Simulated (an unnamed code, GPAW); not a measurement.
# Optical response of a layer of PtSeO (model structure), part 2 of 2

Aim: how much light one layer of PtSeO (model structure) absorbs, and at which energies. The cell was made here by substitution or stacking, whether or not such a phase is known. The cell is first relaxed with the unnamed code.

GPAW 26.7.0; DFT, RPBE, plane-wave PAW (GPAW data sets), scalar-relativistic, RPA, optical limit.

So far: The starting structure; Relaxation.

## Step 3: Ground state

The self-consistent density comes first; it also tells whether there is a gap, which decides the occupations and the need for a Drude term.

This step: DFT, RPBE, plane-wave PAW (GPAW data sets), scalar-relativistic, ground state (GPAW 26.7.0).

The cell differs from the one that the last finished run ended in (c 28.391 → 18.543 Å).

gs.py reads:

```python
from ase import Atoms
from ase.dft.bandgap import bandgap
from gpaw import GPAW, PW, FermiDirac

atoms = Atoms(['Pt', 'Se', 'O'],
              cell=[[3.509627287908, -0.000000003080, 0.000000000000],
                    [-1.754813641287, 3.039426390683, 0.000000000000],
                    [0.000000000000, 0.000000000000, 18.542752830000]],
              scaled_positions=[[0.333333333333, 0.666666666667, 0.490654627400],
                                [0.000000000000, 0.000000000000, 0.560753885800],
                                [0.666666666667, 0.333333333333, 0.439246114200]],
              pbc=[True, True, False])
atoms.calc = GPAW(mode=PW(450), xc='RPBE', kpts={'size': (7, 7, 1), 'gamma': True},
                  occupations=FermiDirac(0.05), maxiter=150, txt='gs.txt')
print('energy (eV)', atoms.get_potential_energy())
print('Fermi level (eV)', atoms.calc.get_fermi_level())
print('valence electrons', atoms.calc.get_number_of_electrons())
print('gap (eV)', bandgap(atoms.calc, output=None)[0])
print('direct gap (eV)', bandgap(atoms.calc, direct=True, output=None)[0])
atoms.calc.write('gs.gpw')
```

The run is started by

```bash
$ OMP_NUM_THREADS=1 python gs.py
```

Numbers of over 12 decimals in the logs are rounded to 6 here.

The log of the run:

```text
__  _  _
 | _ |_)|_||  |
 |__||  | ||/\| - 26.7.0

Versions:
  Python: 3.12.14
  ASE:    3.29.0
  Numpy:  2.5.5
  Scipy:  1.18.1
  Libxc:  7.0.0

Input parameters:
  mode=PW(ecut=450.000000),
  kpts=MonkhorstPack(size=(7, 7, 1), gamma=True),
  maxiter=150,
  occupations=Occupations(name='fermi-dirac', width=0.05, fixmagmom=False),
  xc=XC(name='RPBE')

Diagonalizing LCAO Hamiltonian
Converting LCAO to pw mode

       Se
         Pt
            O

Atoms  # Å, Bohr magnetons
|   | symbol |        x |        y |         z |    initial magnetic moments |
| 0 |     Pt | 0.000000 | 2.026284 |  9.098087 | ( 0.0000,  0.0000,  0.0000) |
| 1 |     Se | 0.000000 | 0.000000 | 10.397921 | ( 0.0000,  0.0000,  0.0000) |
| 2 |      O | 1.754814 | 1.013142 |  8.144832 | ( 0.0000,  0.0000,  0.0000) |

Unit cell  # Å
| periodic |         x |         y |         z |   lengths |     angles |
|      yes |  3.509627 | -0.000000 |  0.000000 |  3.509627 |  90.000000 |
|      yes | -1.754814 |  3.039426 |  0.000000 |  3.509627 |  90.000000 |
|       no |  0.000000 |  0.000000 | 18.542753 | 18.542753 | 120.000000 |

Number of symmetries: 6
Symmetry operations  # r_c * U_cc + t_c -> r_c
|   | kind |            matrix            |
| 0 |  σ   |  1, 1, 0,  0,-1, 0,  0, 0, 1 |
| 1 |  E   |  1, 0, 0,  0, 1, 0,  0, 0, 1 |
| 2 |  C3  |  0, 1, 0, -1,-1, 0,  0, 0, 1 |
| 3 |  σ   |  0,-1, 0, -1, 0, 0,  0, 0, 1 |
| 4 |  σ   | -1, 0, 0,  1, 1, 0,  0, 0, 1 |
| 5 |  C3  | -1,-1, 0,  1, 0, 0,  0, 0, 1 |

BZ-sampling:
  Number of BZ points: 49
  Number of IBZ points: 8

  Monkhorst-Pack size: [7, 7, 1]
  Monkhorst-Pack shift: [0, 0, 0]

K-points  # in reciprocal-cell coordinates
|   |                                coordinates |     weight |
| 0 | (  0.00000000,   0.00000000,   0.00000000) | 0.02040816 |
| 1 | (  0.14285714,   0.00000000,   0.00000000) | 0.12244898 |
| 2 | (  0.28571429,  -0.14285714,   0.00000000) | 0.12244898 |
| 3 | (  0.28571429,   0.00000000,   0.00000000) | 0.12244898 |
| 4 | (  0.42857143,  -0.14285714,   0.00000000) | 0.24489796 |
| 5 | (  0.42857143,   0.00000000,   0.00000000) | 0.12244898 |
| 6 | (  0.42857143,   0.28571429,   0.00000000) | 0.12244898 |
| 7 | (  0.42857143,   0.42857143,   0.00000000) | 0.12244898 |

Plane wave coefficients: 4326
Cutoff: 450.000000 eV

Spin-components: 1 (collinear spins)
Bands:           20
Projectors:      16
Spin-degeneracy: 2
Datatype:        complex128

Parallelization:
  kpt:    1
  domain: 1
  band:   1

Density:
  Valence electrons: 28.0
  Components: 1
  Grid points: [18 18 96]
  Charge: 0.0  # |e|

Potential:
  Grid points: [18 18 96]

species:
  Pt:
    name:    Platinum
    id:
    Z:       78.0
    valence: 16
    core:    62
    charge:  0.0  # [|e|]
    compensation charges:
      type: gauss
      rc: 0.41  # [Å]
      lmax: 2
    cutoffs:
      filter: 2.26  # [Å]
      core: 2.26  # [Å]
    projectors
    | kind |    occ | energy [eV] | rcut [Å] |
    |   6s |  1.000 |      -5.516 |    1.307 |
    |   5p |  6.000 |     -55.971 |    1.371 |
    |   6p |  0.000 |      -0.856 |    1.371 |
    |   5d |  9.000 |      -6.087 |    1.307 |
    |    s |        |      21.695 |    1.307 |
    |    d |        |      21.125 |    1.307 |

    Using partial waves for Pt as LCAO basis

  Se:
    name:    Selenium
    id:
    Z:       34.0
    valence: 6
    core:    28
    charge:  0.0  # [|e|]
    compensation charges:
      type: gauss
      rc: 0.27  # [Å]
      lmax: 2
    cutoffs:
      filter: 1.77  # [Å]
      core: 2.67  # [Å]
    projectors
    | kind |    occ | energy [eV] | rcut [Å] |
    |   4s |  2.000 |     -17.221 |    0.847 |
    |   4p |  4.000 |      -6.481 |    1.005 |
    |    s |        |       9.991 |    0.847 |
    |    p |        |      20.730 |    1.005 |
    |    d |        |       0.000 |    0.847 |

    Using partial waves for Se as LCAO basis

  O:
    name:    Oxygen
    id:
    Z:       8.0
    valence: 6
    core:    2
    charge:  0.0  # [|e|]
    compensation charges:
      type: gauss
      rc: 0.21  # [Å]
      lmax: 2
    cutoffs:
      filter: 1.17  # [Å]
      core: 0.83  # [Å]
    projectors
    | kind |    occ | energy [eV] | rcut [Å] |
    |   2s |  2.000 |     -24.041 |    0.688 |
    |   2p |  4.000 |      -8.984 |    0.598 |
    |    s |        |       3.170 |    0.688 |
    |    p |        |      18.228 |    0.598 |
    |    d |        |       0.000 |    0.619 |

    Using partial waves for O as LCAO basis

Reference energy: -568542.604006  # eV

eigensolver:
  PPCG
  Converge bands: occupied
  niter=2

density mixing:
  MSR1-Mixer
  Pratt-step length: 0.05
  Maximum mixing coefficient: 0.75
  Old densities: 10
  SVD Regularization: 0.005
  Good broyden scale: 1.0
  Trust region scale: 1.0
  Backstep threshold: 4.0
  History deletion threshold: 6.0
  Fourier metric: weight=20.0, sigma=0.015

occupation numbers:
  Fermi-Dirac:
    width: 0.0500  # eV

poisson solver:
  ecut: 3600.000000  # eV

xc functional:
  name: RPBE with 2 nearest neighbor stencil

convergence criteria:
- Maximum [total energy] change in last 3 cyles: 0.0005 eV / valence electron
- Maximum integral of absolute [dens]ity change: 0.0001 electrons / valence electron
- Maximum integral of absolute [eigenst]ate change: 4e-08 eV^2 / valence electron
maximum number of iterations: 150

SCF iterations
|iter     |      energy | eigst |  dens |
|iter:   1||  -16.741262 | +0.11 |       |
|iter:   2||  -15.504065 | -1.41 | -0.95 |
|iter:   3||  -13.933964 | -0.77 | -1.02 |
|iter:   4||  -13.991892 | -1.13 | -1.41 |
|iter:   5||  -13.673000 | -1.62 | -1.39 |
|iter:   6||  -13.671972 | -2.34 | -1.69 |
|iter:   7||  -13.653580 | -2.62 | -1.99 |
|iter:   8||  -13.652215 | -3.53 | -2.44 |
|iter:   9||  -13.652287c| -4.24 | -3.28 |
|iter:  10||  -13.652300c| -4.71 | -3.83 |
|iter:  11||  -13.652302c| -5.17 | -4.19c|
|iter:  12||  -13.652302c| -5.64 | -4.67c|
|iter:  13||  -13.652302c| -6.09 | -5.16c|
|iter:  14||  -13.652302c| -6.58 | -5.87c|
|iter:  15||  -13.652302c| -7.06 | -6.26c|
|iter:  16||  -13.652302c| -7.53c| -6.55c|

Converged in 16 steps
Energy contributions relative to reference atoms: (reference = -568542.604006)

Energy contributions:
  Kinetic:          -3.602794
  Coulomb:           1.105568
  Zero:             -0.573471
  External:          0.000000
  Xc:              -10.581600
  Entropy:          -0.000012
  Spinorbit:         0.000000
  ----------------------------
  Free energy:     -13.652308
  Extrapolated:    -13.652302

dipole moment: (-8.803398, -9.806759, 0.200250)  # |e|*Ang

Fermi level: -2.486
Eigenvalues  # (at kpt = [0.000, 0.000, 0.000])
| band index |      eig [eV] | occ [0-2] |
|          0 |       -55.943 |     2.000 |
|        ... |               |           |
|          6 |        -8.528 |     2.000 |
|          7 |        -8.275 |     2.000 |
|          8 |        -5.772 |     2.000 |
|          9 |        -5.771 |     2.000 |
|         10 |        -4.590 |     2.000 |
|         11 |        -3.735 |     2.000 |
|         12 |        -3.735 |     2.000 |
|         13 |        -3.407 |     2.000 |
|         14 |         0.024 |     0.000 |
|         15 |         0.024 |     0.000 |
|         16 |         1.087 |     0.000 |
|         17 |         2.498 |     0.000 |
|         18 |         3.200 |     0.000 |
|         19 |         3.934 |     0.000 |

Gap: 1.023 eV
Transition (v -> c):
  (s=0, k=2, n=13, [0.29, -0.14, 0.00]) -> (s=0, k=6, n=14, [0.43, 0.29, 0.00])
Direct/indirect transitions are different
Direct gap: 1.351 eV
Transition at: (s=0, k=6, n=13, [0.43, 0.29, 0.00])
vacuum-level: 3.159  # V

--- standard output ---
energy (eV) -13.652302
Fermi level (eV) -2.485847
valence electrons 28.0
gap (eV) 1.022562
direct gap (eV) 1.351174
```

Read-outs, printed or worked out from the files:

- energy: -13.65 eV
- Fermi energy: -2.486 eV
- gap on the k-mesh: 1.023 eV
- direct gap on the mesh: 1.351 eV
- electrons: 28

There is a gap, 1.02 eV on this mesh (points off the mesh can give less), so no carriers' term is needed.

## Step 4: Bands for the response

At the fixed density, many empty bands are solved on the mesh of the response, since the spectrum sums over them.

This step: DFT, RPBE, plane-wave PAW (GPAW data sets), scalar-relativistic, bands at fixed density (GPAW 26.7.0).

nscf.py reads:

```python
from ase.dft.bandgap import bandgap
from gpaw import GPAW, FermiDirac

calc = GPAW('gs.gpw').fixed_density(kpts={'size': (24, 24, 1), 'gamma': True}, nbands=55, convergence={'bands': 49},
                                    occupations=FermiDirac(0.001), txt='nscf.txt')
print('gap (eV)', bandgap(calc, output=None)[0])
print('direct gap (eV)', bandgap(calc, direct=True, output=None)[0])
print('top band over the Fermi level (eV)', min(calc.get_eigenvalues(kpt=k)[48] for k in range(len(calc.get_ibz_k_points()))) - calc.get_fermi_level())
calc.write('full.gpw', mode='all')
```

The run is started by

```bash
$ OMP_NUM_THREADS=1 python nscf.py
```

The log of the run:

```text
Diagonalizing LCAO Hamiltonian
Converting LCAO to pw mode
convergence criteria:
- Maximum integral of absolute [eigenst]ate change: 4e-08 eV^2 / valence electron
maximum number of iterations: 150

SCF iterations
|iter     |      energy | eigst |  dens |
|iter:   1||             | +3.43 |       |
|iter:   2||             | +2.01 |       |
|iter:   3||             | +1.01 |       |
|iter:   4||             | -0.20 |       |
|iter:   5||             | -1.26 |       |
|iter:   6||             | -2.17 |       |
|iter:   7||             | -2.97 |       |
|iter:   8||             | -3.74 |       |
|iter:   9||             | -4.46 |       |
|iter:  10||             | -5.12 |       |
|iter:  11||             | -5.73 |       |
|iter:  12||             | -6.28 |       |
|iter:  13||             | -6.88 |       |
|iter:  14||             | -7.42c|       |
SCF steps: 14
  __  _  _
 | _ |_)|_||  |
 |__||  | ||/\| - 26.7.0

Versions:
  Python: 3.12.14
  ASE:    3.29.0
  Numpy:  2.5.5
  Scipy:  1.18.1
  Libxc:  7.0.0

Input parameters:
  mode=PW(ecut=450.000000),
  convergence={'bands': 49},
  gpts=array([18, 18, 96]),
  kpts=MonkhorstPack(size=(24, 24, 1), gamma=True),
  maxiter=150,
  nbands=55,
  occupations=Occupations(name='fermi-dirac', width=0.001, fixmagmom=False),
  parallel={},
  xc=XC(name='RPBE')

--- standard output ---
gap (eV) 0.903886
direct gap (eV) 1.307110
top band over the Fermi level (eV) 19.423400
```

Numbers from this step:

```
gap on the k-mesh      : 0.9039 eV
direct gap on the mesh : 1.307 eV
```

## Step 5: Dielectric function, RPA

Transitions between filled and empty bands, summed over the zone, give the optical response, so mesh, band count and broadening shape it.

The induced potential is part of this response.

This step: DFT, RPBE, plane-wave PAW (GPAW data sets), scalar-relativistic, RPA, optical limit (GPAW 26.7.0).

df.py reads:

```python
from gpaw.response.df import DielectricFunction

df = DielectricFunction('full.gpw', frequencies={'type': 'nonlinear', 'domega0': 0.03, 'omega2': 8},
                        ecut=80,
                        eta=0.1,
                        nbands=49,
                        truncation='2D',
                        txt='df.txt')
for direction in ['x', 'z']:
    df.get_polarizability(xc='RPA', direction=direction, filename=f'df_{direction}.csv')
```

The run is started by

```bash
$ OMP_NUM_THREADS=1 python df.py
```

The log of the run:

```text
Using integrator: PointIntegrator
NonLinearFrequencyDescriptor(from 0.000 to 75.754 eV, 514 points)
Nonperiodic BCs:  [False False  True]
Using integrator: PointIntegrator
NonLinearFrequencyDescriptor(from 0.000 to 75.754 eV, 514 points)
Nonperiodic BCs:  [False False  True]

Calculating chi0 body with:
    Ground state adapter containing:
    Number of spins: 1
    Number of kpoints: 576
    Number of irreducible kpoints: 61
    Number of completely occupied states: 14
    Number of partially occupied states: 14

    Linear response parametrization:
    q_c: [0.0, 0.0, 0.0]
    Number of frequency points: 514
    Planewave cutoff: 80.0
    Number of bands: 49
    Number of planewaves: 345
    Broadening (eta): 0.1

Integrating chi0 body.

Symmetries of q_c:
    Direct symmetries (Uq -> q): 6
    Indirect symmetries (TUq -> q): 6
In total 12 allowed symmetries.

61 groups of equivalent kpoints. 89.409722% reduction.

Integral kind: spectral function

Calculating chi0 optical extensions with:
    Ground state adapter containing:
    Number of spins: 1
    Number of kpoints: 576
    Number of irreducible kpoints: 61
    Number of completely occupied states: 14
    Number of partially occupied states: 14

    Linear response parametrization:
    Number of frequency points: 514
    Planewave cutoff: 80.0
    Number of bands: 49
    Number of planewaves: 345
    Broadening (eta): 0.1
Integrating chi0 head and wings.

Symmetries of q_c:
    Direct symmetries (Uq -> q): 6
    Indirect symmetries (TUq -> q): 6
In total 12 allowed symmetries.

61 groups of equivalent kpoints. 89.409722% reduction.

Integral kind: spectral function wings
```

Numbers from this step:

```
static polarisability along x : 5.090 Å
strongest absorbance peak     : 3.578 eV
peak absorbance               : 11.00 %
```

The absorbance of the free sheet, E ∥ x has structure finer than the step of the table below, so its rows give means over 1 eV, whole bins alone (the curve runs from 0 to 19.3 eV). Peaks (eV: height): 1.6: 4.49, 3.6: 11.0, 4.6: 8.94, 6.3: 8.88, 7.8: 9.49, 13.0: 6.75.

Values under the direct gap are tails of Lorentzian lines. Table of absorbance of the free sheet, E ∥ x by photon energy; means over each step:

| photon energy (eV) | absorbance of the free sheet, E ∥ x (%) |
| --- | --- |
| 1 | 0.839 |
| 2 | 5.43 |
| 3 | 10.4 |
| 4 | 8.65 |
| 5 | 5.94 |
| 6 | 5.93 |
| 7 | 7.48 |
| 8 | 8.86 |
| 9 | 5.62 |
| 10 | 5.28 |
| 11 | 4.64 |
| 12 | 4.86 |
| 13 | 6.27 |
| 14 | 5.85 |
| 15 | 5.07 |
| 16 | 4.51 |
| 17 | 4.68 |
| 18 | 4.50 |

The Im polarisability per area has structure finer than the step of the table below, so its rows give means over 0.5 eV, whole bins alone (the curve runs from 0 to 19.3 eV). Peaks (eV: height): E ∥ x 1.52: 4.76, 2.59: 7.34, 4.56: 3.37, 6.33: 2.42; E ∥ z 1.70: 0.0896, 16.96: 0.256.

Values under the direct gap are tails of Lorentzian lines. Table of Im polarisability per area by photon energy; means over each step:

| photon energy (eV) | E ∥ x (Å) | E ∥ z (Å) |
| --- | --- | --- |
| 0.5 | 0.102 | 0.00167 |
| 1.0 | 0.472 | 0.00879 |
| 1.5 | 3.55 | 0.0664 |
| 2.0 | 3.62 | 0.0639 |
| 2.5 | 6.71 | 0.0436 |
| 3.0 | 6.09 | 0.0312 |
| 3.5 | 5.24 | 0.0261 |
| 4.0 | 3.80 | 0.0305 |
| 4.5 | 2.78 | 0.0315 |
| 5.0 | 1.78 | 0.0308 |
| 5.5 | 1.36 | 0.0526 |
| 6.0 | 1.57 | 0.0886 |
| 6.5 | 1.97 | 0.101 |
| 7.0 | 1.74 | 0.0891 |
| 7.5 | 2.11 | 0.116 |
| 8.0 | 1.92 | 0.0985 |
| 8.5 | 1.55 | 0.104 |
| 9.0 | 0.979 | 0.0992 |
| 9.5 | 0.898 | 0.107 |
| 10.0 | 0.872 | 0.111 |
| 10.5 | 0.819 | 0.122 |
| 11.0 | 0.698 | 0.159 |
| 11.5 | 0.587 | 0.162 |
| 12.0 | 0.679 | 0.151 |
| 12.5 | 0.728 | 0.152 |
| 13.0 | 0.841 | 0.171 |
| 13.5 | 0.811 | 0.181 |
| 14.0 | 0.702 | 0.175 |
| 14.5 | 0.579 | 0.182 |
| 15.0 | 0.574 | 0.176 |
| 15.5 | 0.497 | 0.189 |
| 16.0 | 0.458 | 0.210 |
| 16.5 | 0.462 | 0.226 |
| 17.0 | 0.455 | 0.242 |
| 17.5 | 0.440 | 0.228 |
| 18.0 | 0.414 | 0.244 |
| 18.5 | 0.393 | 0.241 |
| 19.0 | 0.352 | 0.245 |

The Re polarisability per area by photon energy:

| photon energy (eV) | E ∥ x (Å) | E ∥ z (Å) |
| --- | --- | --- |
| 0.0 | 5.09 | 0.326 |
| 0.5 | 5.31 | 0.330 |
| 1.0 | 6.27 | 0.346 |
| 1.5 | 6.48 | 0.351 |
| 2.0 | 6.32 | 0.284 |
| 2.5 | 4.23 | 0.287 |
| 3.0 | 1.20 | 0.287 |
| 3.5 | 0.191 | 0.299 |
| 4.0 | -1.43 | 0.311 |
| 4.5 | -0.338 | 0.304 |
| 5.0 | -0.915 | 0.335 |
| 5.5 | -0.511 | 0.348 |
| 6.0 | 0.457 | 0.340 |
| 6.5 | -0.385 | 0.322 |
| 7.0 | 0.268 | 0.324 |
| 7.5 | -0.209 | 0.312 |
| 8.0 | -0.712 | 0.296 |
| 8.5 | -1.04 | 0.299 |
| 9.0 | -0.883 | 0.301 |
| 9.5 | -0.537 | 0.312 |
| 10.0 | -0.568 | 0.312 |
| 10.5 | -0.515 | 0.326 |
| 11.0 | -0.573 | 0.328 |
| 11.5 | -0.362 | 0.298 |
| 12.0 | -0.257 | 0.290 |
| 12.5 | -0.257 | 0.307 |
| 13.0 | -0.274 | 0.292 |
| 13.5 | -0.411 | 0.300 |
| 14.0 | -0.500 | 0.284 |
| 14.5 | -0.472 | 0.282 |
| 15.0 | -0.444 | 0.292 |
| 15.5 | -0.479 | 0.302 |
| 16.0 | -0.401 | 0.298 |
| 16.5 | -0.399 | 0.311 |
| 17.0 | -0.370 | 0.272 |
| 17.5 | -0.412 | 0.291 |
| 18.0 | -0.409 | 0.275 |
| 18.5 | -0.398 | 0.275 |
| 19.0 | -0.409 | 0.283 |

## Step 6: Summary of results

| Item | Value |
| --- | --- |
| static polarisability along x | 5.09 Å |
| strongest absorbance peak | 3.58 eV |
| peak absorbance | 11.0 % |

What this shows: At this level (RPBE, RPA) the PtSeO sheet has a static in-plane polarisability of 5.09 Å and absorbs 7.4 % of green light at normal incidence. In the base run the highest peak of the absorbance is 11.0 % of normally incident light, at 3.58 eV (E ∥ x, up to 19 eV). On the mesh the gap is 0.90 eV and the least direct gap 1.31 eV, so on this mesh the band edges lie at different points. Excitons and phonon-assisted transitions are missing; RPBE gaps are as a rule too small, which pulls the onset down and the polarisability up. Spin-orbit coupling is left out although heavy atoms are present. The sum runs over mesh points, so small or evenly spaced maxima can still be ripples of the mesh. The curves end at 19 eV, about where the summed bands run out. GPAW gives the polarisability directly, with the Coulomb interaction cut off across the sheet. In this version of GPAW the matrix elements of the optical limit are incomplete, which can lower ε − 1 by up to a tenth where first-row anions or d states rule, and shift it by more in d metals.

[Machine, clock and banner lines and Python warnings are left out of the logs.]

[Logs are printed without paths, hosts, clocks, repeated set-up lines and the standing remarks that a program may print on its own settings, such as how far it seeks lower states.]

[Hosts, paths, dates, database ids (printed as entryN), source tags and the programs' standing remarks are cut or masked in the printed files.]
